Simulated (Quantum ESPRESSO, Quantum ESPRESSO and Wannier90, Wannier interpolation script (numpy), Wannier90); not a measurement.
## Berry curvature and Hall response of MnHg

Aim: the intrinsic anomalous Hall and Nernst conductivities of MnHg, and how far they are converged.

Program: Quantum ESPRESSO and Wannier90. Level of theory: PBE, plane waves, spinors with spin–orbit coupling; Wannier interpolation. Results are calculated unless marked as measured.

### Step 1. Set-up

It takes space group P4/mmm (No. 123, tetragonal). The conventional cell has a = 3.288 Å, b = 3.288 Å, c = 3.313 Å, α = 90.00°, β = 90.00°, γ = 90.00°. Mn has 8 Hg at 2.85 Å nearest. Hg has 8 Mn at 2.85 Å nearest. Farther neighbours are not listed.

The cell is taken from the Crystallography Open Database. 

### Step 2. The state with spin–orbit coupling

Anomalous and spin Hall currents need spin–orbit coupling here, so the states are spinors from the start. The run fixes the density and the energy scale for the windows of the Wannier step. With the coupling on, the direction of the moments lowers the symmetry and decides which components may be finite.

Starting order: parallel moments, majority spin along (0.00, 0.00, 1.00).

scf.in reads:

```
&control
  calculation = 'scf', prefix = 'w', outdir = './tmp', pseudo_dir = './pseudo'
/
&system
  ibrav = 0, nat = 2, ntyp = 2
  ecutwfc = 82
  occupations = 'smearing', smearing = 'fd', degauss = 0.003675
  nbnd = 55
  noncolin = .true., lspinorb = .true.
  starting_magnetization(1) = 0.350, angle1(1) = 0.0000, angle2(1) = 0.0000
/
&electrons
  conv_thr = 1e-09, mixing_beta = 0.4, mixing_mode = 'plain', electron_maxstep = 100
/
CELL_PARAMETERS angstrom
 3.28800000 0.00000000 0.00000000
 0.00000000 3.28800000 0.00000000
 0.00000000 0.00000000 3.31300000
ATOMIC_SPECIES
 Mn 1.0 Mn.upf
 Hg 1.0 Hg.upf
ATOMIC_POSITIONS crystal
 Mn 0.50000000 0.50000000 0.50000000
 Hg 0.00000000 0.00000000 0.00000000
K_POINTS automatic
 6 6 6 0 0 0
```

On the command line:

```bash
$ OMP_NUM_THREADS=1 mpirun -n 4 pw.x -nk 4 -in scf.in > scf.out
```

Output:

```text
[excerpt: banner, timings and solver notes left out]
Program PWSCF v.7.5 starts
     bravais-lattice index     =            0
     lattice parameter (alat)  =       6.2134  a.u.
     unit-cell volume          =     241.7028 (a.u.)^3
     number of atoms/cell      =            2
     number of atomic types    =            2
     number of electrons       =        35.00
     number of Kohn-Sham states=           55
     kinetic-energy cutoff     =      82.0000  Ry
     charge density cutoff     =     328.0000  Ry
     scf convergence threshold =      1.0E-09
     mixing beta               =       0.4000
     number of iterations used =            8  plain     mixing
     Exchange-correlation= PBE
                           (   1   4   3   4   0   0   0)
     Noncollinear calculation with spin-orbit
     celldm(1)=   6.213419  celldm(2)=   0.000000  celldm(3)=   0.000000
     celldm(4)=   0.000000  celldm(5)=   0.000000  celldm(6)=   0.000000
     crystal axes: (cart. coord. in units of alat)
               a(1) = (   1.000000   0.000000   0.000000 )
               a(2) = (   0.000000   1.000000   0.000000 )
               a(3) = (   0.000000   0.000000   1.007603 )
     reciprocal axes: (cart. coord. in units 2 pi/alat)
               b(1) = (  1.000000  0.000000  0.000000 )
               b(2) = (  0.000000  1.000000  0.000000 )
               b(3) = (  0.000000  0.000000  0.992454 )
     PseudoPot. # 1 for Mn read from file:
     ./pseudo/Mn.upf
     Pseudo is Norm-conserving + core correction, Zval = 15.0
     Generated using ONCVPSP code by D. R. Hamann
     PseudoPot. # 2 for Hg read from file:
     ./pseudo/Hg.upf
     Pseudo is Norm-conserving + core correction, Zval = 20.0
     Generated using ONCVPSP code by D. R. Hamann
     atomic species   valence    mass     pseudopotential
     Mn               15.00     1.00000     Mn( 1.00)
     Hg               20.00     1.00000     Hg( 1.00)
     16 Sym. Ops., with inversion, found
   Cartesian axes
     site n.     atom                  positions (alat units)
         1        Mn     tau(   1) = (   0.5000000   0.5000000   0.5038017  )
         2        Hg     tau(   2) = (   0.0000000   0.0000000   0.0000000  )
     number of k points=    40  Fermi-Dirac smearing, width (Ry)=  0.0037
                       cart. coord. in units 2pi/alat
        k(    1) = (   0.0000000   0.0000000   0.0000000), wk =   0.0046296
        k(    2) = (   0.0000000   0.0000000   0.1654090), wk =   0.0092593
[... cut ...]
    10.4621  10.4782  12.3049  13.2745  13.5121  13.6127  13.9423  14.4494
    14.7630  15.4046  16.0807  16.5804  17.2302  17.5161  18.5080  18.6244
    18.6331  19.6894  19.7662  21.3005  25.5384  25.5913  26.3843  26.7948
    26.8252  27.1809  27.3395  27.6363  35.3343  35.4652  35.7441
          k =-0.5000-0.5000 0.3308 (  3044 PWs)   bands (ev):
   -98.7783 -98.7472 -64.7212 -60.8487 -60.7491 -60.7374 -42.4782 -42.4617
   -42.4489 -42.4416 -34.1206 -33.7160 -33.2075 -29.8478 -29.4359 -29.0986
     7.8048   7.8307   7.8769   7.9162   9.1606   9.1840  10.0696  10.0887
    10.4747  10.4832  12.5127  12.7851  13.0036  14.0745  14.2632  14.4589
    14.7591  15.2817  17.1650  18.1124  18.2129  18.5538  18.6578  18.7626
    19.9118  20.1062  20.2924  21.4720  22.2538  22.9348  23.5248  23.9533
    24.1530  24.6453  24.7291  24.9768  38.5388  38.5792  38.6871
          k =-0.5000-0.5000-0.4962 (  3040 PWs)   bands (ev):
   -98.7783 -98.7471 -64.7210 -60.8485 -60.7495 -60.7377 -42.4777 -42.4646
   -42.4518 -42.4411 -34.1206 -33.7199 -33.2073 -29.8478 -29.4409 -29.0982
     7.8279   7.8333   7.8437   7.8622   9.1045   9.1210  10.4623  10.4840
    10.4861  10.4957  12.6027  12.6850  12.8093  14.4413  14.4642  14.7444
    14.9762  15.2206  17.0513  17.1707  18.6501  18.6605  20.1257  20.5557
    21.0894  21.1132  21.4485  21.5657  21.5929  22.1356  22.1828  22.3391
    22.3710  22.4350  22.5697  22.6667  41.5015  41.5242  41.7180
     the Fermi energy is    16.7069 ev
!    total energy              =    -551.49476806 Ry
     estimated scf accuracy    <          2.9E-10 Ry
     smearing contrib. (-TS)   =      -0.00128023 Ry
     internal energy E=F+TS    =    -551.49348783 Ry
     The total energy is F=E-TS. E is the sum of the following terms:
     one-electron contribution =    -224.48140554 Ry
     hartree contribution      =     126.99625358 Ry
     xc contribution           =     -92.08462397 Ry
     ewald contribution        =    -361.92371191 Ry
     total magnetization       =     0.00    -0.00     3.98 Bohr mag/cell
     absolute magnetization    =     4.21 Bohr mag/cell
     convergence has been achieved in  12 iterations
     XML data file, charge density, pseudopotentials, collected wavefunctions
     Called by init_run:
     Called by electrons:
     Called by c_bands:
     Called by *egterg:
     Called by h_psi:
                                        0.00s GPU  (     464 calls)
     General routines
     Parallel routines
=------------------------------------------------------------------------------=
   JOB DONE.
=------------------------------------------------------------------------------=
=------------------------------------------------------------------------------=
   JOB DONE.
=------------------------------------------------------------------------------=
```

Wall time 31 s (4 MPI ranks of Intel Xeon 6975P-C (Granite Rapids), shared host); 2.1 min of CPU time.

This step gave:

- Fermi energy: 16.71 eV
- magnetization: 0, 0, 3.98 μB
- absolute magnetization: 4.21 μB

Spin moment in the sphere by atom:

```tsv
atom	x (μB)	y (μB)	z (μB)	size
Mn1	0.00	0.00	3.93	3.93
Hg2	0.00	0.00	-0.02	0.02
```

The run ends ferromagnetic, in the typed pattern.

### Step 3. States along a path

A path that lies mostly off the mesh serves as the test of the interpolation.

bands.in reads:

```
&control
  calculation = 'bands', prefix = 'w', outdir = './tmp', pseudo_dir = './pseudo', verbosity = 'low'
/
&system
  ibrav = 0, nat = 2, ntyp = 2
  ecutwfc = 82
  occupations = 'smearing', smearing = 'fd', degauss = 0.003675
  nbnd = 55
  noncolin = .true., lspinorb = .true.
  starting_magnetization(1) = 0.350, angle1(1) = 0.0000, angle2(1) = 0.0000
/
&electrons
  conv_thr = 1e-09, mixing_beta = 0.4, mixing_mode = 'plain', electron_maxstep = 100, diago_full_acc = .true.
/
CELL_PARAMETERS angstrom
 3.28800000 0.00000000 0.00000000
 0.00000000 3.28800000 0.00000000
 0.00000000 0.00000000 3.31300000
ATOMIC_SPECIES
 Mn 1.0 Mn.upf
 Hg 1.0 Hg.upf
ATOMIC_POSITIONS crystal
 Mn 0.50000000 0.50000000 0.50000000
 Hg 0.00000000 0.00000000 0.00000000
K_POINTS crystal_b
6
 0.00000000 0.00000000 0.00000000 10
 0.00000000 0.50000000 0.00000000 10
 0.50000000 0.50000000 0.00000000 10
 0.00000000 0.00000000 0.00000000 10
 0.00000000 0.00000000 0.50000000 10
 0.00000000 0.50000000 0.50000000 10
```

On the command line:

```bash
$ OMP_NUM_THREADS=1 mpirun -n 4 pw.x -nk 4 -in bands.in > bands.out
```

Output:

```text
[excerpt: banner, timings and solver notes left out]
[banner, memory and clock lines left out]
     bravais-lattice index     =            0
     lattice parameter (alat)  =       6.2134  a.u.
     unit-cell volume          =     241.7028 (a.u.)^3
     number of atoms/cell      =            2
     number of atomic types    =            2
     number of electrons       =        35.00
     number of Kohn-Sham states=           55
     kinetic-energy cutoff     =      82.0000  Ry
     charge density cutoff     =     328.0000  Ry
     Exchange-correlation= PBE
[...]
-98.7785 -98.7474 -64.7223 -60.8499 -60.7480 -60.7362 -42.4706 -42.4641
   -42.4480 -42.4304 -34.1129 -33.7206 -33.1986 -29.8385 -29.4420 -29.0876
     7.6600   7.7535   7.8196   7.8294   9.2904   9.3436   9.4400   9.4742
    10.4508  10.4786  12.1851  13.1517  13.7715  14.3980  14.4246  14.4489
    14.5735  14.5751  15.3043  15.3093  17.1811  17.2338  18.0310  18.0337
    18.6191  19.6112  19.9677  21.2431  27.6835  27.7105  28.4841  28.5168
    28.5623  29.0127  29.0711  29.7499  33.9588  33.9813  34.5065
     XML data file, pseudopotentials, collected wavefunctions
                                        0.00s GPU  (     480 calls)
                                        0.00s GPU  (     480 calls)
```

The job ended after 27 s (4 MPI ranks).

### Step 4. Non-self-consistent run

This interface needs every point of a uniform mesh, without symmetry, and many empty states for the outer window.

nscf.in reads:

```
&control
  calculation = 'nscf', prefix = 'w', outdir = './tmp', pseudo_dir = './pseudo', verbosity = 'low'
/
&system
  ibrav = 0, nat = 2, ntyp = 2
  ecutwfc = 82
  occupations = 'smearing', smearing = 'fd', degauss = 0.003675
  nbnd = 90
  noncolin = .true., lspinorb = .true.
  starting_magnetization(1) = 0.350, angle1(1) = 0.0000, angle2(1) = 0.0000
  nosym = .true., noinv = .true.
/
&electrons
  conv_thr = 1e-09, mixing_beta = 0.4, mixing_mode = 'plain', electron_maxstep = 100, diago_full_acc = .true.
/
CELL_PARAMETERS angstrom
 3.28800000 0.00000000 0.00000000
 0.00000000 3.28800000 0.00000000
 0.00000000 0.00000000 3.31300000
ATOMIC_SPECIES
 Mn 1.0 Mn.upf
 Hg 1.0 Hg.upf
ATOMIC_POSITIONS crystal
 Mn 0.50000000 0.50000000 0.50000000
 Hg 0.00000000 0.00000000 0.00000000
K_POINTS crystal
64
 0.0000000000 0.0000000000 0.0000000000 0.01562500
 0.0000000000 0.0000000000 0.2500000000 0.01562500
 0.0000000000 0.0000000000 0.5000000000 0.01562500
 ... (the rest of the uniform mesh)
```

On the command line:

```bash
$ OMP_NUM_THREADS=1 mpirun -n 4 pw.x -nk 4 -in nscf.in > nscf.out
```

Output:

```text
[excerpt: banner, timings and solver notes left out]
[banner, memory and clock lines left out]
     bravais-lattice index     =            0
     lattice parameter (alat)  =       6.2134  a.u.
     unit-cell volume          =     241.7028 (a.u.)^3
     number of atoms/cell      =            2
     number of atomic types    =            2
     number of electrons       =        35.00
     number of Kohn-Sham states=           90
     kinetic-energy cutoff     =      82.0000  Ry
     charge density cutoff     =     328.0000  Ry
[...]
35.5820  35.6065  36.8858  37.6073  40.0220  40.0813  40.2480  40.3869
    40.7021  40.8340  41.0669  41.3455  42.3745  42.6629  43.8846  44.4883
    46.6053  46.6869  47.1011  47.1614  50.3650  50.5434  50.9907  51.1901
    52.7925  52.8549  53.4085  53.4769  53.6155  54.2632  54.5242  54.6871
    54.7850  54.9704
     the Fermi energy is    16.5984 ev
     (compare with:    16.7069 eV, computed in scf)
     XML data file, pseudopotentials, collected wavefunctions
                                        0.00s GPU  (     590 calls)
                                        0.00s GPU  (     590 calls)
```

The job ended after 56 s (4 MPI ranks).

### Step 5. The interface to Wannier90

Overlaps between neighbouring points give spreads and the position operator; the spin matrices serve the spin current.

pw2wan.in reads:

```
&inputpp
  outdir = './tmp', prefix = 'w', seedname = 'w'
  write_mmn = .true., write_amn = .true., write_spn = .true., spn_formatted = .true.
/
```

On the command line:

```bash
$ OMP_NUM_THREADS=1 mpirun -n 4 pw2wannier90.x -in pw2wan.in > pw2wannier90.out
```

Output:

```text
[excerpt: banner, timings and solver notes left out]
[banner, memory and clock lines left out]
     Reading nscf_save data
     ./tmp/w.save/
     IMPORTANT: XC functional enforced from input :
     Exchange-correlation= PBE
                           (   1   4   3   4   0   0   0)
     Any further DFT definition will be discarded
     Please, verify this is what you really want
     Reading collected, re-writing distributed wavefunctions
      Spin CASE ( non-collinear )
  Wannier mode is: standalone
  -----------------
  *** Reading nnkp
  -----------------
[...]
0.500000    0.500000    0.503802  1  1  1    1.000000
[... cut ...]
  *** Compute  A projections
  Number of local k points =       64
  AMN calculated
  ---------------
  *** Compute  M
  ---------------
  Number of local k points =       64
  MMN calculated
  ------------------
  *** Compute  Spin
  ------------------
  Number of local k points =       64
  SPIN calculated
  *** Orbital terms are not computed
  *** SHC terms are not computed
  ----------------
  *** Write bands
  ----------------
  *** Plot info is not printed
  *** Parity info is not printed
  ------------
  *** Stop pp
  ------------
     Internal routines:
     Internal routines:
```

Elapsed: 15 s, on 4 MPI ranks.

### Step 6. Wannier90

The subspace is chosen for smoothness across the zone with the frozen states kept; with no localisation steps the functions are the projections of the trial orbitals on that subspace.

w.win reads:

```
num_wann = 36
num_bands = 74
exclude_bands = 1-16
dis_win_max = 51.94
dis_froz_max = 19.71
dis_num_iter = 100
dis_conv_tol = 1e-7
dis_mix_ratio = 0.8
num_iter = 0
conv_tol = 1e-6
conv_window = 4
num_print_cycles = 50
guiding_centres = true
spinors = true
spn_formatted = true
write_u_matrices = true
begin projections
f=0.500000,0.500000,0.500000:s;p;d
f=0.000000,0.000000,0.000000:s;p;d
end projections
begin unit_cell_cart
ang
 3.28800000 0.00000000 0.00000000
 0.00000000 3.28800000 0.00000000
 0.00000000 0.00000000 3.31300000
end unit_cell_cart
begin atoms_frac
Mn 0.50000000 0.50000000 0.50000000
Hg 0.00000000 0.00000000 0.00000000
end atoms_frac
mp_grid = 4 4 4
begin kpoints
 0.0000000000 0.0000000000 0.0000000000
 0.0000000000 0.0000000000 0.2500000000
 0.0000000000 0.0000000000 0.5000000000
 ... (the rest of the uniform mesh)
end kpoints
```

On the command line:

```bash
$ OMP_NUM_THREADS=1 mpirun -n 4 wannier90.x w > wannier90.out
```

Output:

```text
[excerpt: banners, tables of k-points and intermediate centres left out]
                                    SYSTEM
                                    ------
                              Lattice Vectors (Ang)
                    a_1     3.288000   0.000000   0.000000
                    a_2     0.000000   3.288000   0.000000
                    a_3     0.000000   0.000000   3.313000
                   Unit Cell Volume:      35.81666  (Ang^3)
                        Reciprocal-Space Vectors (Ang^-1)
                    b_1     1.910944   0.000000   0.000000
                    b_2     0.000000   1.910944   0.000000
                    b_3     0.000000   0.000000   1.896524
 *----------------------------------------------------------------------------*
 |   Site       Fractional Coordinate          Cartesian Coordinate (Ang)     |
 +----------------------------------------------------------------------------+
 | mn   1   0.50000   0.50000   0.50000   |    1.64400   1.64400   1.65650    |
 | hg   1   0.00000   0.00000   0.00000   |    0.00000   0.00000   0.00000    |
 *----------------------------------------------------------------------------*
                                ------------
                                K-POINT GRID
                                ------------
             Grid size =  4 x  4 x  4      Total points =   64
 *---------------------------------- MAIN ------------------------------------*
 |  Number of Wannier Functions               :                36             |
 |  Number of Objective Wannier Functions     :                36             |
 |  Number of input Bloch states              :                74             |
[... cut ...]
  WF centre and spread    4  (  1.644000,  1.644000,  1.656500 )     2.05560454
  WF centre and spread    5  (  1.644000,  1.644000,  1.656500 )     1.93724019
  WF centre and spread    6  (  1.644000,  1.644000,  1.656500 )     2.04965850
  WF centre and spread    7  (  1.644000,  1.644000,  1.656500 )     1.93724019
  WF centre and spread    8  (  1.644000,  1.644000,  1.656500 )     2.04965850
  WF centre and spread    9  (  1.644000,  1.644000,  1.656500 )     0.58195677
  WF centre and spread   10  (  1.644000,  1.644000,  1.656500 )     0.71237248
  WF centre and spread   11  (  1.644000,  1.644000,  1.656500 )     0.57261529
  WF centre and spread   12  (  1.644000,  1.644000,  1.656500 )     0.66187324
  WF centre and spread   13  (  1.644000,  1.644000,  1.656500 )     0.57261529
  WF centre and spread   14  (  1.644000,  1.644000,  1.656500 )     0.66187324
  WF centre and spread   15  (  1.644000,  1.644000,  1.656500 )     0.58169317
  WF centre and spread   16  (  1.644000,  1.644000,  1.656500 )     0.71076425
  WF centre and spread   17  (  1.644000,  1.644000,  1.656500 )     0.57279172
  WF centre and spread   18  (  1.644000,  1.644000,  1.656500 )     0.66159686
  WF centre and spread   19  ( -0.000000, -0.000000,  0.000000 )     1.90016912
  WF centre and spread   20  (  0.000000, -0.000000, -0.000000 )     1.75319095
  WF centre and spread   21  ( -0.000000,  0.000000, -0.000000 )     1.96148972
  WF centre and spread   22  ( -0.000000,  0.000000,  0.000000 )     1.90969183
  WF centre and spread   23  (  0.000000,  0.000000,  0.000000 )     1.95261841
  WF centre and spread   24  ( -0.000000,  0.000000,  0.000000 )     1.89890358
  WF centre and spread   25  (  0.000000,  0.000000, -0.000000 )     1.95261841
  WF centre and spread   26  ( -0.000000,  0.000000,  0.000000 )     1.89890358
  WF centre and spread   27  (  0.000000,  0.000000,  0.000000 )     0.72473499
  WF centre and spread   28  ( -0.000000,  0.000000,  0.000000 )     0.72464961
  WF centre and spread   29  (  0.000000, -0.000000,  0.000000 )     0.71678509
  WF centre and spread   30  ( -0.000000,  0.000000,  0.000000 )     0.71537008
  WF centre and spread   31  (  0.000000,  0.000000, -0.000000 )     0.71678509
  WF centre and spread   32  ( -0.000000,  0.000000,  0.000000 )     0.71537008
  WF centre and spread   33  (  0.000000,  0.000000,  0.000000 )     0.72415927
  WF centre and spread   34  ( -0.000000,  0.000000,  0.000000 )     0.72402094
  WF centre and spread   35  (  0.000000,  0.000000, -0.000000 )     0.71689900
  WF centre and spread   36  ( -0.000000,  0.000000,  0.000000 )     0.71550675
  Sum of centres and spreads ( 29.592000, 29.592000, 29.817000 )    44.69328946
         Spreads (Ang^2)       Omega I      =    25.735161616
        ================       Omega D      =     0.000547295
                               Omega OD     =    18.957580547
    Final Spread (Ang^2)       Omega Total  =    44.693289458
 Writing checkpoint file w.chk... done
 *---------------------------------------------------------------------------*
 |                               PLOTTING                                    |
 *---------------------------------------------------------------------------*
 *===========================================================================*
 *===========================================================================*
 All done: wannier90 exiting
```

Hardware: 4 MPI ranks.

This step gave:

| Property | Result |
| --- | --- |
| gauge-invariant spread | 25.74 Å² |
| diagonal spread | 5.47e-4 Å² |
| off-diagonal spread | 18.96 Å² |
| total spread | 44.69 Å² |

(Part 1 of 3 ends here.)

[Logs and program files are shortened in this print: banners, set-up blocks, solver, clock and traceback lines can be left out without a mark of their own.]

[Logs are printed without paths, hosts, clocks, repeated set-up lines and the standing remarks that a program may print on its own settings, such as how far it seeks lower states.]

[Hosts, paths, dates, database ids (printed as entryN), source tags and the programs' standing remarks are cut or masked in the printed files.]

[Where a cell is said to come from a database of computed structures, the database is the Materials Project.]

[Lattice constants of own cells that a recipe calls measured were typed without a cited source.]
